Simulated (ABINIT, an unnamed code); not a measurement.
# How the form of the self-energy moves the gap of CaC2 (C2/m), part 2 of 2

Aim: compare treatments of exchange, screening and correlation for the gap of CaC2 (C2/m).

ABINIT 10.8.3; LDA and many-body steps on it, plane waves. Known limits of the many-body steps: not at the basis limit; coarse k mesh.

So far. Step 5 (G0W0, Engel-Farid plasmon pole): Against G0W0 in ABINIT (4×4×2 mesh, 136 bands, screening to 141.5 eV, Godby-Needs plasmon pole), the gap moves by +0.079 eV. Step 6 (G0W0, Hybertsen-Louie plasmon pole): Against G0W0 in ABINIT (4×4×2 mesh, 136 bands, screening to 141.5 eV, Godby-Needs plasmon pole), the gap moves by +0.135 eV.

## 7. One-shot Hartree-Fock

This step: one-shot Hartree-Fock on LDA, plane waves, norm-conserving pseudopotentials.

Contents of run.abi:

```
acell 3*1.0 Angstrom
rprim 
  3.578898933300 -1.915293625000 -0.000000000000
  3.578898933300 1.915293625000 0.000000000000
  -2.164249283300 0.000000000000 7.092929654600
ntypat 2
znucl 20 6
natom 6
typat 1 1 2 2 2 2
xred 
  0.797409330000 0.797409330000 0.753510350000
  0.202590670000 0.202590670000 0.246489650000
  0.079222430000 0.079222430000 0.564307530000
  0.920777570000 0.920777570000 0.435692470000
  0.451857890000 0.451857890000 0.058250210000
  0.548142110000 0.548142110000 0.941749790000
pp_dirpath "pseudos"
pseudos "Ca.upf, C.upf"
ecut 37
ngkpt 4 4 2
nshiftk 1
shiftk 0 0 0
kptopt 1
chksymbreak 0
istwfk *1
occopt 1
irdwfk 1
optdriver 4
nband 22
gwcalctyp 5
ecutsigx 37
symsigma 1
nkptgw 3
kptgw 
  0.5000000000 0.5000000000 0.5000000000
  0.5000000000 0.0000000000 0.5000000000
  0.0000000000 0.0000000000 0.0000000000
bdgw 
  17 20
  17 20
  17 20
ixc_sigma 40
fftgw 31
indata_prefix "in"
outdata_prefix "out"
tmpdata_prefix "tmp"
```

On the command line:

```
$ OMP_NUM_THREADS=1 mpirun -n 4 abinit run.abi > log
```

Numbers of over 12 decimals in the logs are rounded to 6 here.

What it wrote:

```text
.Version 10.8.3 of ABINIT. v10.8.2 released Aug 2026.

 Symmetries : space group C2/m (# 12); Bravais mC (1-face-center monocl.)
[... echo of the input left out ...]
== DATASET  1 ==================================================================
-   mpi_nproc: 4, omp_nthreads: 1 (-1 if OMP is not activated)

--- !DatasetInfo
iteration_state: {dtset: 1, }
dimensions: {natom: 6, nkpt: 14, mband: 22, nsppol: 1, nspinor: 1, nspden: 1, mpw: 7080, }
cutoff_energies: {ecut:  37.0, pawecutdg:  -1.0, }
[...]
Band     E0 <VxcDFT>   SigX SigC(E0)      Z dSigC/dE  Sig(E)    E-E0       E
[...]
19   5.300 -11.853  -6.579   0.000   1.000   0.000  -6.579   5.274  10.574
       20   6.204 -12.931  -7.276   0.000   1.000   0.000  -7.276   5.654  11.858

== END DATASET(S) ==============================================================
================================================================================

 -outvars: echo values of variables after computation  --------
           etotal      0.0000000000E+00
            nband          22
             nkpt          14
          spgroup          12
 [... the other variables as echoed above ...]

 Calculation completed.
```

Numbers from this step:

| Property | Result |
| --- | --- |
| quasiparticle gap on the points computed | 9.933 eV |
| starting gap on the mesh | 2.180 eV |
| k of the valence top | 0, 0, 0 |
| k of the conduction bottom | 0.5, 0, 0.5 |
| least direct quasiparticle gap on the computed points | 11.34 eV |

Against G0W0 in ABINIT (4×4×2 mesh, 136 bands, screening to 141.5 eV, Godby-Needs plasmon pole), the gap moves by +5.762 eV.

## 8. Screening, 4×4×2 mesh, 136 bands, screening to 141.5 eV

This step: RPA screening on LDA, plane waves, norm-conserving pseudopotentials.

Edit run.abi of step 7 so:

```diff
@@ -27,18 +27,14 @@
 irdwfk 1
-optdriver 4
-nband 22
-gwcalctyp 5
-ecutsigx 37
-symsigma 1
-nkptgw 3
-kptgw 
-  0.5000000000 0.5000000000 0.5000000000
-  0.5000000000 0.0000000000 0.5000000000
-  0.0000000000 0.0000000000 0.0000000000
-bdgw 
-  17 20
-  17 20
-  17 20
-ixc_sigma 40
-fftgw 31
+optdriver 3
+nband 136
+ecuteps 5.2
+inclvkb 2
+awtr 1
+symchi 1
+gwcalctyp 2
+nfreqre 16
+freqremax 40 eV
+nfreqim 8
+spmeth 1
+nomegasf 120
 indata_prefix "in"
```

What it wrote:

```text
.Version 10.8.3 of ABINIT. v10.8.2 released Aug 2026.

 Symmetries : space group C2/m (# 12); Bravais mC (1-face-center monocl.)
[... echo of the input left out ...]
== DATASET  1 ==================================================================
-   mpi_nproc: 4, omp_nthreads: 1 (-1 if OMP is not activated)

--- !DatasetInfo
iteration_state: {dtset: 1, }
dimensions: {natom: 6, nkpt: 14, mband: 136, nsppol: 1, nspinor: 1, nspden: 1, mpw: 7080, }
cutoff_energies: {ecut:  37.0, pawecutdg:  -1.0, }
electrons: {nelect:   3.60000000E+01, charge:   0.00000000E+00, occopt:   1.00000000E+00, tsmear:   1.00000000E-02, }

 SCREENING: Calculation of the susceptibility and dielectric matrices

 Based on a program developped by R.W. Godby, V. Olevano, G. Onida, and L. Reining.
 Incorporated in ABINIT by V. Olevano, G.-M. Rignanese, and M. Torrent.
.Using double precision arithmetic ; gwpc =  8

[... cell and pseudopotentials left out ...]
--------------------------------------------------------------------------------

 ==== K-mesh for the wavefunctions ====
 Number of points in the irreducible wedge :    14
[... list of points left out ...]
 Together with  4 symmetry operations and time-reversal symmetry
 yields    32 points in the full Brillouin Zone.

 ==== Q-mesh for the screening function ====
 Number of points in the irreducible wedge :    14
[... list of points left out ...]
 Together with  4 symmetry operations and time-reversal symmetry
 yields    32 points in the full Brillouin Zone.

 setmesh: FFT mesh size selected  =    27x   27x   54
          total number of points  =        39366

 vcoul_init : cutoff-mode = AUXILIARY_FUNCTION
 q-points for optical limit:   1
     1)      0.000010    0.000020    0.000030

- screening: taking advantage of time-reversal symmetry
- Maximum band index for partially occupied states nbvw = 18
- Remaining bands to be divided among processors   nbcw = 118
- Number of bands treated by each node ~29

 Number of electrons calculated from density =   36.0000; Expected =   36.0000
 average of density, n =  0.054861
 r_s =    1.6326
 omega_plasma =   22.5938 [eV]

 calculating chi0 at frequencies [eV] :
  1    0.000000E+00    0.000000E+00
  2    2.666667E+00    0.000000E+00
  3    5.333333E+00    0.000000E+00
[...]
23    0.000000E+00    5.754235E+01
 24    0.000000E+00    8.102025E+01

--------------------------------------------------------------------------------
  q-point number  1        q = ( 0.000000, 0.000000, 0.000000) [r.l.u.]
--------------------------------------------------------------------------------
[... chi0 elements left out ...]
  [... further frequencies ...]

 No. of calculated frequencies >  15, stop printing
 For q-point:  0.000010 0.000020 0.000030
  dielectric constant =   3.9037
  dielectric constant without local fields =   4.8141

  Average fulfillment of the sum rule on Im[epsilon] for q-point    1 :     68.15  [%]
[... wings left out ...]
  q-point number  2        q = ( 0.250000, 0.000000, 0.000000) [r.l.u.]
--------------------------------------------------------------------------------
[... chi0 elements left out ...]
  [... further frequencies ...]

 No. of calculated frequencies >  15, stop printing
  Average fulfillment of the sum rule on Im[epsilon] for q-point    2 :     72.92  [%]

 [... 12 further q-points ...]
```

Numbers from this step:

* ε∞ with local fields, on this mesh, along the program's q direction: 3.904
* the same without local fields: 4.814
* plasma frequency: 22.59 eV
* plane waves in the screening matrix: 361

## 9. G0W0, contour deformation

This step: G0W0 on LDA, plane waves, norm-conserving pseudopotentials.

Edit run.abi of step 8 so:

```diff
@@ -27,14 +27,18 @@
 irdwfk 1
-optdriver 3
+optdriver 4
 nband 136
+gwcalctyp 2
+ecutsigx 37
+symsigma 1
+nkptgw 3
+kptgw 
+  0.5000000000 0.5000000000 0.5000000000
+  0.5000000000 0.0000000000 0.5000000000
+  0.0000000000 0.0000000000 0.0000000000
+bdgw 
+  17 20
+  17 20
+  17 20
 ecuteps 5.2
-inclvkb 2
-awtr 1
-symchi 1
-gwcalctyp 2
-nfreqre 16
-freqremax 40 eV
-nfreqim 8
-spmeth 1
-nomegasf 120
+irdscr 1
 indata_prefix "in"
```

What it wrote:

```text
.Version 10.8.3 of ABINIT. v10.8.2 released Aug 2026.

 Symmetries : space group C2/m (# 12); Bravais mC (1-face-center monocl.)
[... echo of the input left out ...]
== DATASET  1 ==================================================================
-   mpi_nproc: 4, omp_nthreads: 1 (-1 if OMP is not activated)

--- !DatasetInfo
iteration_state: {dtset: 1, }
dimensions: {natom: 6, nkpt: 14, mband: 136, nsppol: 1, nspinor: 1, nspden: 1, mpw: 7080, }
cutoff_energies: {ecut:  37.0, pawecutdg:  -1.0, }
[...]
Band     E0 <VxcDFT>   SigX SigC(E0)      Z dSigC/dE  Sig(E)    E-E0       E
[...]
20   6.204 -12.931  -7.276  -3.438   0.780  -0.282 -11.201   1.729   7.933
       20   0.000   0.000   0.000   0.000   0.000   0.000   0.000   0.000   0.000

== END DATASET(S) ==============================================================
================================================================================

 -outvars: echo values of variables after computation  --------
           etotal      0.0000000000E+00
            nband         136
             nkpt          14
          spgroup          12
 [... the other variables as echoed above ...]

 Calculation completed.
```

Numbers from this step:

- G0W0 gap on the points computed: 4.118 eV
- starting gap on the mesh: 2.180 eV
- k of the valence top: 0.5, 0.5, 0.5
- k of the conduction bottom: 0.5, 0, 0.5
- least direct G0W0 gap on the computed points: 4.597 eV

Against G0W0 in ABINIT (4×4×2 mesh, 136 bands, screening to 141.5 eV, Godby-Needs plasmon pole), the gap moves by −0.053 eV.

## 10. The runs together

```csv
run,mesh,bands,screening cutoff (eV),DFT gap (eV),gap on the mesh (eV),direct (eV),ε∞ used
"G0W0, Godby-Needs plasmon pole",4×4×2,136,141.5,2.180,4.171,4.669,3.89
"G0W0, Engel-Farid plasmon pole",4×4×2,136,141.5,2.180,4.250,4.754,3.89
"G0W0, Hybertsen-Louie plasmon pole",4×4×2,136,141.5,2.180,4.306,4.837,3.89
one-shot Hartree-Fock,4×4×2,-,-,2.180,9.933,11.338,-
"G0W0, contour deformation",4×4×2,136,141.5,2.180,4.118,4.597,3.90
```

## 11. Summary of results

| Quantity | Value |
| --- | --- |
| G0W0, Godby-Needs plasmon pole | 4.171 eV |
| G0W0, Engel-Farid plasmon pole | 4.250 eV |
| G0W0, Hybertsen-Louie plasmon pole | 4.306 eV |
| one-shot Hartree-Fock | 9.933 eV |
| G0W0, contour deformation | 4.118 eV |
| known limits | not at the basis limit; coarse k mesh |

In words: G0W0, Engel-Farid plasmon pole: +0.079 eV against G0W0, Godby-Needs plasmon pole. G0W0, Hybertsen-Louie plasmon pole: +0.135 eV against G0W0, Godby-Needs plasmon pole. One-shot Hartree-Fock: +5.762 eV against G0W0, Godby-Needs plasmon pole. G0W0, contour deformation: −0.053 eV against G0W0, Godby-Needs plasmon pole. Bare exchange alone opens the gap to 9.93 eV; against G0W0, correlation takes back 5.76 eV. Bands and cutoff are finite, so the gap is not at the basis limit. The miss can reach some tenths of an eV and take either sign; the mesh is an error of its own. In the G0W0 runs levels were corrected at 3 k points alone, so a gap called «on the mesh» is the least over those, and an edge elsewhere would be missed. A denser mesh or path gives a starting gap of 2.11 eV: the GW mesh misses a band edge, so its gaps are not the fundamental one. The 4×4×2 mesh is coarse for this cell, which bears on the long-range parts of exchange and screening.

[Paths, hosts, dates, memory and timing lines, banners, echoed tables and standing remarks are left out of the program output.]

[Logs are printed without paths, hosts, clocks, repeated set-up lines and the standing remarks that a program may print on its own settings, such as how far it seeks lower states.]

[Runs of the session that timed out or met a known fault of the program may be left out.]

[Hosts, paths, dates, database ids (printed as entryN), source tags and the programs' standing remarks are cut or masked in the printed files.]

[G0W0 gaps are taken among the corrected bands and points alone; a level outside them can change the order at an edge.]

[Where the unnamed code stands beside ABINIT at settings called matched, ABINIT's density can come from a denser mesh and the files from another edition; pairs whose starting gaps differed by over 0.03 eV were left out, so agreement reads better than it is.]
